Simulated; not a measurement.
# The vacancy V_B in BP (F-43m) at charge −3

How does the lattice of BP (F-43m) respond to V_B at charge −3, and which states lie at the filling edge? The model is a cell of 54 host atoms with 1 B taken out.

Program: an electronic-structure code. Level of theory: plane-wave PAW DFT, r2SCAN; relaxation and single points of a defect supercell at fixed charge in a uniform background. Results are calculated unless marked as measured.

### Step 1. The structure

The cell holds 53 atoms: 26 B and 27 P. Its edges and angles: a = 9.623 Å, b = 9.623 Å, c = 9.623 Å, α = 60.0°, β = 60.0°, γ = 60.0°. It derives from BP (space group F-43m). Nearest the centre at fractional (0.667, 0.333, 0.667): P22 at 1.96 Å, P24 at 1.96 Å, P40 at 1.96 Å, P28 at 1.96 Å, B52 at 3.21 Å, B41 at 3.21 Å, B35 at 3.21 Å, B29 at 3.21 Å. The cell carries charge −3.

Known beforehand: the electronic dielectric constant, 9.31, and the static one, 9.42, computed on the host (DFPT, PBEsol, on the r2SCAN cell), and a cell off the functional's own equilibrium shifts the ionic part.

The cell's shortest repeat is 9.6 Å.

### Step 2. Geometry, r2SCAN

Random displacements of about 0.05 Å break the site symmetry at the start, so that the relaxation can reach a distorted minimum if there is one. Forces are taken on a 2×2×2 shifted mesh. The cell holds 3 electrons more than the neutral one, with a uniform background that keeps it neutral on the whole.

Input file qm3.relax/input.yaml:

```yaml
crystal:
  lattice:
    - [0.0, 6.80455623, 6.80455623]
    - [6.80455623, 0.0, 6.80455623]
    - [6.80455623, 6.80455623, 0.0]
  atoms:
    - { symbol: B, position: [0.0, 0.0, 0.0] }
    - { symbol: P, position: [0.25, 0.25, 0.25] }
    - { symbol: B, position: [0.0, 0.0, 0.33333333] }
    - { symbol: P, position: [0.25, 0.25, 0.58333333] }
    - { symbol: B, position: [0.0, 0.0, 0.66666667] }
    - { symbol: P, position: [0.25, 0.25, 0.91666667] }
    - { symbol: B, position: [0.0, 0.33333333, 0.0] }
    - { symbol: P, position: [0.25, 0.58333333, 0.25] }
    - { symbol: B, position: [0.0, 0.33333333, 0.33333333] }
    - { symbol: P, position: [0.25, 0.58333333, 0.58333333] }
    - { symbol: B, position: [0.0, 0.33333333, 0.66666667] }
    - { symbol: P, position: [0.25, 0.58333333, 0.91666667] }
    - { symbol: B, position: [0.0, 0.66666667, 0.0] }
    - { symbol: P, position: [0.25, 0.91666667, 0.25] }
    - { symbol: B, position: [0.0, 0.66666667, 0.33333333] }
    - { symbol: P, position: [0.25, 0.91666667, 0.58333333] }
    - { symbol: B, position: [0.0, 0.66666667, 0.66666667] }
    - { symbol: P, position: [0.25, 0.91666667, 0.91666667] }
    - { symbol: B, position: [0.33333333, 0.0, 0.0] }
    - { symbol: P, position: [0.58333333, 0.25, 0.25] }
    - { symbol: B, position: [0.33333333, 0.0, 0.33333333] }
    - { symbol: P, position: [0.58333333, 0.25, 0.58333333] }
    - { symbol: B, position: [0.33333333, 0.0, 0.66666667] }
    - { symbol: P, position: [0.58333333, 0.25, 0.91666667] }
    - { symbol: B, position: [0.33333333, 0.33333333, 0.0] }
    - { symbol: P, position: [0.58333333, 0.58333333, 0.25] }
    - { symbol: B, position: [0.33333333, 0.33333333, 0.33333333] }
    - { symbol: P, position: [0.58333333, 0.58333333, 0.58333333] }
    - { symbol: B, position: [0.33333333, 0.33333333, 0.66666667] }
    - { symbol: P, position: [0.58333333, 0.58333333, 0.91666667] }
    - { symbol: B, position: [0.33333333, 0.66666667, 0.0] }
    - { symbol: P, position: [0.58333333, 0.91666667, 0.25] }
    - { symbol: B, position: [0.33333333, 0.66666667, 0.33333333] }
    - { symbol: P, position: [0.58333333, 0.91666667, 0.58333333] }
    - { symbol: B, position: [0.33333333, 0.66666667, 0.66666667] }
    - { symbol: P, position: [0.58333333, 0.91666667, 0.91666667] }
    - { symbol: B, position: [0.66666667, 0.0, 0.0] }
    - { symbol: P, position: [0.91666667, 0.25, 0.25] }
    - { symbol: B, position: [0.66666667, 0.0, 0.33333333] }
    - { symbol: P, position: [0.91666667, 0.25, 0.58333333] }
    - { symbol: B, position: [0.66666667, 0.0, 0.66666667] }
    - { symbol: P, position: [0.91666667, 0.25, 0.91666667] }
    - { symbol: B, position: [0.66666667, 0.33333333, 0.0] }
    - { symbol: P, position: [0.91666667, 0.58333333, 0.25] }
    - { symbol: B, position: [0.66666667, 0.33333333, 0.33333333] }
    - { symbol: P, position: [0.91666667, 0.58333333, 0.58333333] }
    - { symbol: P, position: [0.91666667, 0.58333333, 0.91666667] }
    - { symbol: B, position: [0.66666667, 0.66666667, 0.0] }
    - { symbol: P, position: [0.91666667, 0.91666667, 0.25] }
    - { symbol: B, position: [0.66666667, 0.66666667, 0.33333333] }
    - { symbol: P, position: [0.91666667, 0.91666667, 0.58333333] }
    - { symbol: B, position: [0.66666667, 0.66666667, 0.66666667] }
    - { symbol: P, position: [0.91666667, 0.91666667, 0.91666667] }
  host:
    repeats: [3, 3, 3]
    atoms:
      - { symbol: B, position: [0.0, 0.0, 0.0] }
      - { symbol: P, position: [0.75, 0.75, 0.75] }
total_charge: -3
basis:
  ecutwfc: 500
  xc_grid: 2
hamiltonian:
  xc: r2scan
  pseudopotentials: { kind: paw, paw: { folder: soft_1 } }
kpoints:
  mp_grid: { grid: [2, 2, 2], shift: [0.5, 0.5, 0.5] }
scf:
  occupations: { method: fixed }
  max_iter: 80
output:
  forces: true
  charged_corrections:
    epsilon: 9.31
    static_epsilon: 9.42
    defect_position: [0.666667, 0.333333, 0.666667]
relax:
  f_tol: 0.02
  max_steps: 80
  random_displacement: { amplitude: 0.05, seed: 2554 }
checkpoint:
  write: "../qm3.relax.run"
  compress: false
  write_wavefunctions: true
  write_every: 100000
```

Started as:

```bash
> dft run input.yaml --threads 4 --pin off --max-ram 7536MiB --backend cpu --events-out ev --progress --plain --runs-dir out
```

Numbers of over 12 decimals in the logs are rounded to 6 here.

The program printed:

```text
[... repeated set-up lines and file paths are left out, and long positions are rounded to six places ...]
Engine: dft, aarch64-unknown-linux-gnu
Pseudopotentials: kind: paw
Pseudopotential: B, paw, valence charge 3, recommended cutoff 500 eV (meta_gga), soft_1/B.paw
Pseudopotential: P, paw, valence charge 5, recommended cutoff 500 eV (meta_gga), soft_1/P.paw
Functional definition: r2SCAN
  parameter k0 = 0.174
  parameter k1 = 0.065
  parameter a1 = 4.9479
  exchange = r2scan_x(k0 = k0, k1 = k1, a1 = a1)
  correlation = r2scan_c
Crystal: 53 atoms, lattice volume = 630.129 Å³
Basis set: ecut = 500 eV, 16049 PW (Γ), exchange–correlation on 144×144×144 points (8 copies of the dense FFT grid, shifted against one another)
Bands: 161, of which v1, the nominal top of the filled ones, is band 108 counted from 1 (107 counted from 0)
Symmetry: 1 space group operations
k-points: 4 of 8 (time reversal used)
Non-local potential: B, projectors of the file, l = 0: 2, l = 1: 2, l = 2: 1
Non-local potential: P, projectors of the file, l = 0: 2, l = 1: 2, l = 2: 1
PAW form: soft (Blöchl's): semilocal exchange-correlation on the pseudo side does not see the compensation charge
PAW frozen core: B, regenerated for the run's functional (the file was generated under x = pbe(κ = 0.804, μ = 0.219515), c = pbe(β = 0.066725))
PAW frozen core: P, regenerated for the run's functional (the file was generated under x = pbe(κ = 0.804, μ = 0.219515), c = pbe(β = 0.066725))
PAW one-centre angular grid: B, 302 points (default); XC on 223 of its mesh's 2233 points in the sphere
PAW one-centre angular grid: P, 302 points (default); XC on 160 Gauss nodes
Initial density: superposition of atomic densities (chi_scale 0.1, normalization cell, long waves kept (reshape's long-wave potential 0.02 eV rms))
Initial wavefunctions: pseudopotential atomic-orbital guess
Functional: x = r2scan, c = r2scan; τ floored in thin density (d = 2e-4 eV/Å³)
SCF iter   1: F=—  HF=-24568.460709 eV  |F-HF|=—  |Δ(HF+E_count)|=         —  Δρ=8.40e-2  dr2=5.00e1  dr2_τ=5.80e0  ethr=3.10e-3  ⟨swp⟩=6.2  Hψ=2338  notcnv=0  defer=191
preconditioner: auto → Resta (q_TF=auto, 2.282 Å⁻¹)  ε∞=4.5  [insulator: Δε(μ)=0.815 eV  Ē_g=11.604 eV  n_scr=136 (ndim 8)  ℏωp=21.7 eV  f_vac=0.000  ε∞_Penn≈4.5]
SCF iter   2: F=—  HF=-24559.513577 eV  |F-HF|=—  |Δ(HF+E_count)|=    8.95e0  Δρ=4.15e-2  dr2=1.06e1  dr2_τ=2.33e-1  ethr=3.10e-3  ⟨swp⟩=3.0  Hψ=1157  notcnv=0  defer=195
SCF iter   3: F=—  HF=-24558.451082 eV  |F-HF|=—  |Δ(HF+E_count)|=    1.06e0  Δρ=8.35e-3  dr2=4.60e-1  dr2_τ=1.55e-2  ethr=3.10e-3  ⟨swp⟩=2.8  Hψ=884  notcnv=0  defer=191
SCF iter   4: F=—  HF=-24558.478532 eV  |F-HF|=—  |Δ(HF+E_count)|=   2.75e-2  Δρ=1.47e-3  dr2=1.71e-2  dr2_τ=8.21e-4  ethr=2.13e-4  ⟨swp⟩=3.2  Hψ=881  notcnv=0  defer=203
SCF iter   5: F=—  HF=-24558.481276 eV  |F-HF|=—  |Δ(HF+E_count)|=   2.74e-3  Δρ=5.41e-4  dr2=4.53e-3  dr2_τ=1.13e-4  ethr=7.90e-6  ⟨swp⟩=3.8  Hψ=1188  notcnv=0  defer=204
SCF iter   6: F=—  HF=-24558.480923 eV  |F-HF|=—  |Δ(HF+E_count)|=   3.53e-4  Δρ=9.29e-5  dr2=6.24e-5  dr2_τ=3.48e-6  ethr=2.10e-6  ⟨swp⟩=2.0  Hψ=682  notcnv=0  defer=204
SCF iter   7: F=-24558.480950 eV  HF=-24558.480951 eV  |F-HF|=1.11e-6  |Δ(HF+E_count)|=   2.81e-5  Δρ=2.37e-5  dr2=3.74e-6  dr2_τ=1.60e-7  ethr=4.63e-9  ⟨swp⟩=6.0  Hψ=2293  notcnv=0
SCF 1 converged in 7 iterations: F = -24558.480950 eV  dr2 = 3.74e-6
  greatest PAW one-centre occupation: 0.776 electrons in one spin orbital (limit 2), on the P atom at site 39 (counted from 0), in its partial waves of l = 0
relax step   1: F+E_penalty+E_count = -24558.48094972 eV  Δ(F+E_penalty+E_count) = +0.000e0 eV  max|allowed force component| = 2.029e0 eV/Å  Δτ_max = 0.0000 Å  (7 SCF iters, dr2 threshold 1.00e-5 eV, accepted)
[... the SCF cycles and remarks between the steps are left out from here to the last step ...]
relax step   2: F+E_penalty+E_count = -24560.05423887 eV  Δ(F+E_penalty+E_count) = -1.573e0 eV  max|allowed force component| = 1.045e0 eV/Å  Δτ_max = 0.1950 Å  (6 SCF iters, dr2 threshold 1.00e-4 eV, accepted)
relax step   3: F+E_penalty+E_count = -24560.48160206 eV  Δ(F+E_penalty+E_count) = -4.274e-1 eV  max|allowed force component| = 3.263e-2 eV/Å  Δτ_max = 0.0785 Å  (5 SCF iters, dr2 threshold 6.82e-5 eV, accepted)
relax step   4: F+E_penalty+E_count = -24560.48160376 eV  Δ(F+E_penalty+E_count) = -1.703e-6 eV  max|allowed force component| = 3.272e-2 eV/Å  Δτ_max = 0.0000 Å  (3 SCF iters, accepted)
relax step   5: F+E_penalty+E_count = -24560.48190221 eV  Δ(F+E_penalty+E_count) = -2.985e-4 eV  max|allowed force component| = 3.848e-2 eV/Å  Δτ_max = 0.0106 Å  (5 SCF iters, accepted)
relax step   6: F+E_penalty+E_count = -24560.48212277 eV  Δ(F+E_penalty+E_count) = -2.206e-4 eV  max|allowed force component| = 2.851e-2 eV/Å  Δτ_max = 0.0109 Å  (4 SCF iters, dr2 threshold 1.48e-6 eV, accepted)
relax step   7: F+E_penalty+E_count = -24560.48245950 eV  Δ(F+E_penalty+E_count) = -3.367e-4 eV  max|allowed force component| = 7.102e-4 eV/Å  Δτ_max = 0.0045 Å  (4 SCF iters, dr2 threshold 4.46e-7 eV, accepted)
iter 1 solved again at ethr=2.68e-11 eV; its pass at ethr=3.10e-3 eV (dr2=5.78e-8 eV) is discarded
SCF iter   1: F=—  HF=-24560.482459 eV  |F-HF|=—  |Δ(HF+E_count)|=         —  Δρ=3.53e-6  dr2=5.78e-8  dr2_τ=1.56e-9  ethr=2.68e-11  ⟨swp⟩=1.0  Hψ=1520  notcnv=0  defer=200
SCF iter   2: F=-24560.482460 eV  HF=-24560.482459 eV  |F-HF|=1.59e-8  |Δ(HF+E_count)|=   2.80e-8  Δρ=2.19e-6  dr2=2.16e-8  dr2_τ=3.28e-10  ethr=2.67e-11  ⟨swp⟩=4.0  Hψ=1518  notcnv=0
SCF 8 converged in 2 iterations: F = -24560.482460 eV  dr2 = 2.16e-8
relax step   8: F+E_penalty+E_count = -24560.48245950 eV  Δ(F+E_penalty+E_count) = -7.760e-9 eV  max|allowed force component| = 6.996e-4 eV/Å  Δτ_max = 0.0000 Å  (2 SCF iters, accepted)
NSCF: frozen V_eff on 4 k-points
the band table was solved once a step of the walk had ended and its energy, with any forces and stress, was formed, with the checks that follow a solve (3932 applications of the Hamiltonian). They found nothing against the state; [...]
iter 1 solved again at ethr=9.99e-12 eV; its pass at ethr=3.10e-3 eV (dr2=2.16e-8 eV) is discarded
SCF iter   1: F=—  HF=-24560.482459 eV  |F-HF|=—  |Δ(HF+E_count)|=         —  Δρ=2.19e-6  dr2=2.16e-8  dr2_τ=3.28e-10  ethr=9.99e-12  ⟨swp⟩=1.0  Hψ=1800  notcnv=0
SCF iter   2: F=-24560.482460 eV  HF=-24560.482459 eV  |F-HF|=6.97e-9  |Δ(HF+E_count)|=   1.11e-8  Δρ=1.38e-6  dr2=8.72e-9  dr2_τ=1.26e-10  ethr=9.99e-12  ⟨swp⟩=4.0  Hψ=1277  notcnv=0
SCF 9 converged in 2 iterations: F = -24560.482460 eV  dr2 = 8.72e-9
NSCF: frozen V_eff on 4 k-points
the band table was solved once a step of the walk had ended and its energy, with any forces and stress, was formed, with the checks that follow a solve (2440 applications of the Hamiltonian). They found nothing against the state; [...]
SCF converged after 2 iterations
Free energy (F): -24560.482460 eV
Harris-Foulkes:  -24560.482459 eV  (|F-HF|=6.97e-9)
Internal energy: -24560.482460 eV  (E = F + TS)
E sigma→0 (E₀):  -24560.482460 eV
Fermi energy:    10.128075 eV
--- Per-component energies (eV) ---
  E_band       = 503.564545
  E_kinetic    = 3253.576085
  E_local      = -1655.426271  (includes V_loc(G=0)·N_el)
  E_nonlocal   = 1052.316371
  E_hartree    = 468.510368
  E_xc         = -2737.211758
  E_vxc        = -2941.985661  (∫ρ·V_xc dr)
  E_paw        = -17354.703568  (= ΣΔE_a)
  E_vpaw       = -275.799890  (= ΣTr[D̂ρ^β])
  E_aug_tail   = 0.000007  (compensation charges beyond the density's cutoff)
  E_vtau       = 133.863127  (kinetic-family band-sum trace: ∫τ·v_τ [+ j·A + Jᵃ·Aᵃ] dr)
  E_ewald      = -7584.611455
  E_core_change = -2.932238  (= ΣΔE_core)
  E_smearing   = -0.000000  (= −TS)
  E_closure    = 0.000000  (closes the sum)
  E_deformation_potential = -48.092742  (in the stress; not in F)
  Σ components = -24560.482460   (vs F -24560.482460, Δ=0.00e0)
--- Forces (eV/Å), atoms counted from 1 ---
  atom   1  B     -0.00013709     0.00014630    -0.00014545
  atom   2  P     -0.00030283    -0.00010195     0.00011244
  [... 19 atoms left out ...]
  atom  22  P     -0.00001040    -0.00014669    -0.00052847
  [... 1 atom left out ...]
  atom  24  P      0.00026948    -0.00029332    -0.00060623
  atom  25  B     -0.00007904     0.00014100     0.00018829
  [... 2 atoms left out ...]
  atom  28  P      0.00060712    -0.00037157    -0.00045243
  atom  29  B      0.00013764    -0.00034544    -0.00027998
  [... 5 atoms left out ...]
  atom  35  B     -0.00002472     0.00048178    -0.00073256
  [... 4 atoms left out ...]
  atom  40  P      0.00022369     0.00012434    -0.00063484
  atom  41  B     -0.00009080    -0.00015374     0.00008443
  [... 3 atoms left out ...]
  atom  45  B      0.00029002     0.00031323    -0.00050090
  [... 6 atoms left out ...]
  atom  52  B     -0.00064376    -0.00028399    -0.00037137
  [... 1 atom left out ...]
  max |Σ_I F_I| component: 3.29e-3 eV/Å
--- Charged-cell corrections in eV (Makov–Payne, q = -3.000 e, ε = 9.420) ---
  F (periodic)     = -24560.482460  (uncorrected; the corrections below are reported, never added to it)
  E_corr1          = +2.317447  (monopole, q²α_M/2εL)
  F Makov-Payne    = -24558.165012  (F + E_corr1; no measured alignment; for a localised charge, not one spread in a band: unchecked)
  no potential alignment in this run, which stands beside a crystal: run the host's input off dft write-host-input, and read the two finished runs by dft place-levels (neither reads a slab, a wire or a sheet, whose cell leaves a vacuum)
--- Band table (eV) ---
  k-point 0: bands = ["-7.1372", "-6.1044", "-5.4872", "-5.4872", [... 153 left out ...] "15.3201", "15.3627", "15.5382", "15.5383"]
  k-point 1: bands = ["-6.8166", "-6.4324", "-6.1138", "-5.7846", [... 153 left out ...] "15.3232", "15.4273", "15.5313", "15.5869"]
  [... further k-points left out ...]
--- Relaxed structure (8 steps of the walk, 8 accepted, 0 SCFs on fresh bases) ---
  F+E_penalty+E_count = -24560.48245950 eV   max|allowed force component| = 6.996e-4 eV/Å
  atoms:
    - { symbol: B, position: [0.000183, 0.000514, -0.001275] }
    - { symbol: P, position: [0.249332, 0.251510, 0.247865] }
    [... 19 atoms left out ...]
    - { symbol: P, position: [0.588407, 0.254607, 0.586924] }
    [... 1 atom left out ...]
    - { symbol: P, position: [0.587161, 0.253362, 0.905328] }
    - { symbol: B, position: [0.337909, 0.331025, 0.000174] }
    [... 2 atoms left out ...]
    - { symbol: P, position: [0.587167, 0.573008, 0.585684] }
    - { symbol: B, position: [0.338686, 0.330943, 0.663271] }
    [... 5 atoms left out ...]
    - { symbol: B, position: [0.337915, 0.667850, 0.663349] }
    [... 4 atoms left out ...]
    - { symbol: P, position: [0.906818, 0.253358, 0.585683] }
    - { symbol: B, position: [0.664738, 0.004886, 0.663274] }
    [... 3 atoms left out ...]
    - { symbol: B, position: [0.664741, 0.330949, 0.337202] }
    [... 6 atoms left out ...]
    - { symbol: B, position: [0.664565, 0.667821, 0.663103] }
    [... 1 atom left out ...]
```

Wall time 3 min (4 threads of Arm Neoverse V1, shared host); peak memory 2.9 GiB.

The steps of the relaxation:

```csv
step,energy less that of the first step (eV),largest force component (eV/Å)
1,0.0000,2.0289
2,-1.5733,1.0450
3,-2.0007,0.0326
4,-2.0007,0.0327
5,-2.0010,0.0385
6,-2.0012,0.0285
7,-2.0015,0.0007
8,-2.0015,0.0007
```

The atoms that moved most (Å, from the sites as typed, ahead of the random displacement, the mean shift of all atoms taken out):

```csv
atom,dx,dy,dz,length
P22,0.060,0.061,0.061,0.105
P24,-0.050,-0.050,0.044,0.083
P28,-0.050,0.044,-0.049,0.083
P40,0.044,-0.049,-0.049,0.082
B43,-0.012,-0.012,-0.037,0.041
B29,-0.035,0.015,0.015,0.041
B52,-0.012,-0.037,-0.012,0.041
B11,-0.037,-0.012,-0.012,0.041
```

The largest force component ends at 0.0007 eV/Å, within the tolerance of 0.02 eV/Å. The energy fell by 2.00 eV, counted from the randomly displaced start.

The atoms nearest to the centre after the run:

```csv
atom,distance (Å)
P22,1.860
P24,1.875
P28,1.883
P40,1.887
B29,3.184
B41,3.187
B25,3.187
B43,3.187
B37,3.189
B45,3.191
B35,3.192
B52,3.192
B11,3.194
B5,3.196
B50,3.199
B9,3.201
```

[end of part 1 of 2]

[Logs are printed without paths, hosts, clocks, repeated set-up lines and the standing remarks that a program may print on its own settings, such as how far it seeks lower states.]

[Hosts, paths, dates, database ids (printed as entryN), source tags and the programs' standing remarks are cut or masked in the printed files.]

[A defect's name tells the site on which it was built; relaxed atoms can leave that site.]

[For some hosts the program warned that the k-mesh of the response run may be too coarse for force constants and the static dielectric constant; such warnings are not shown here.]
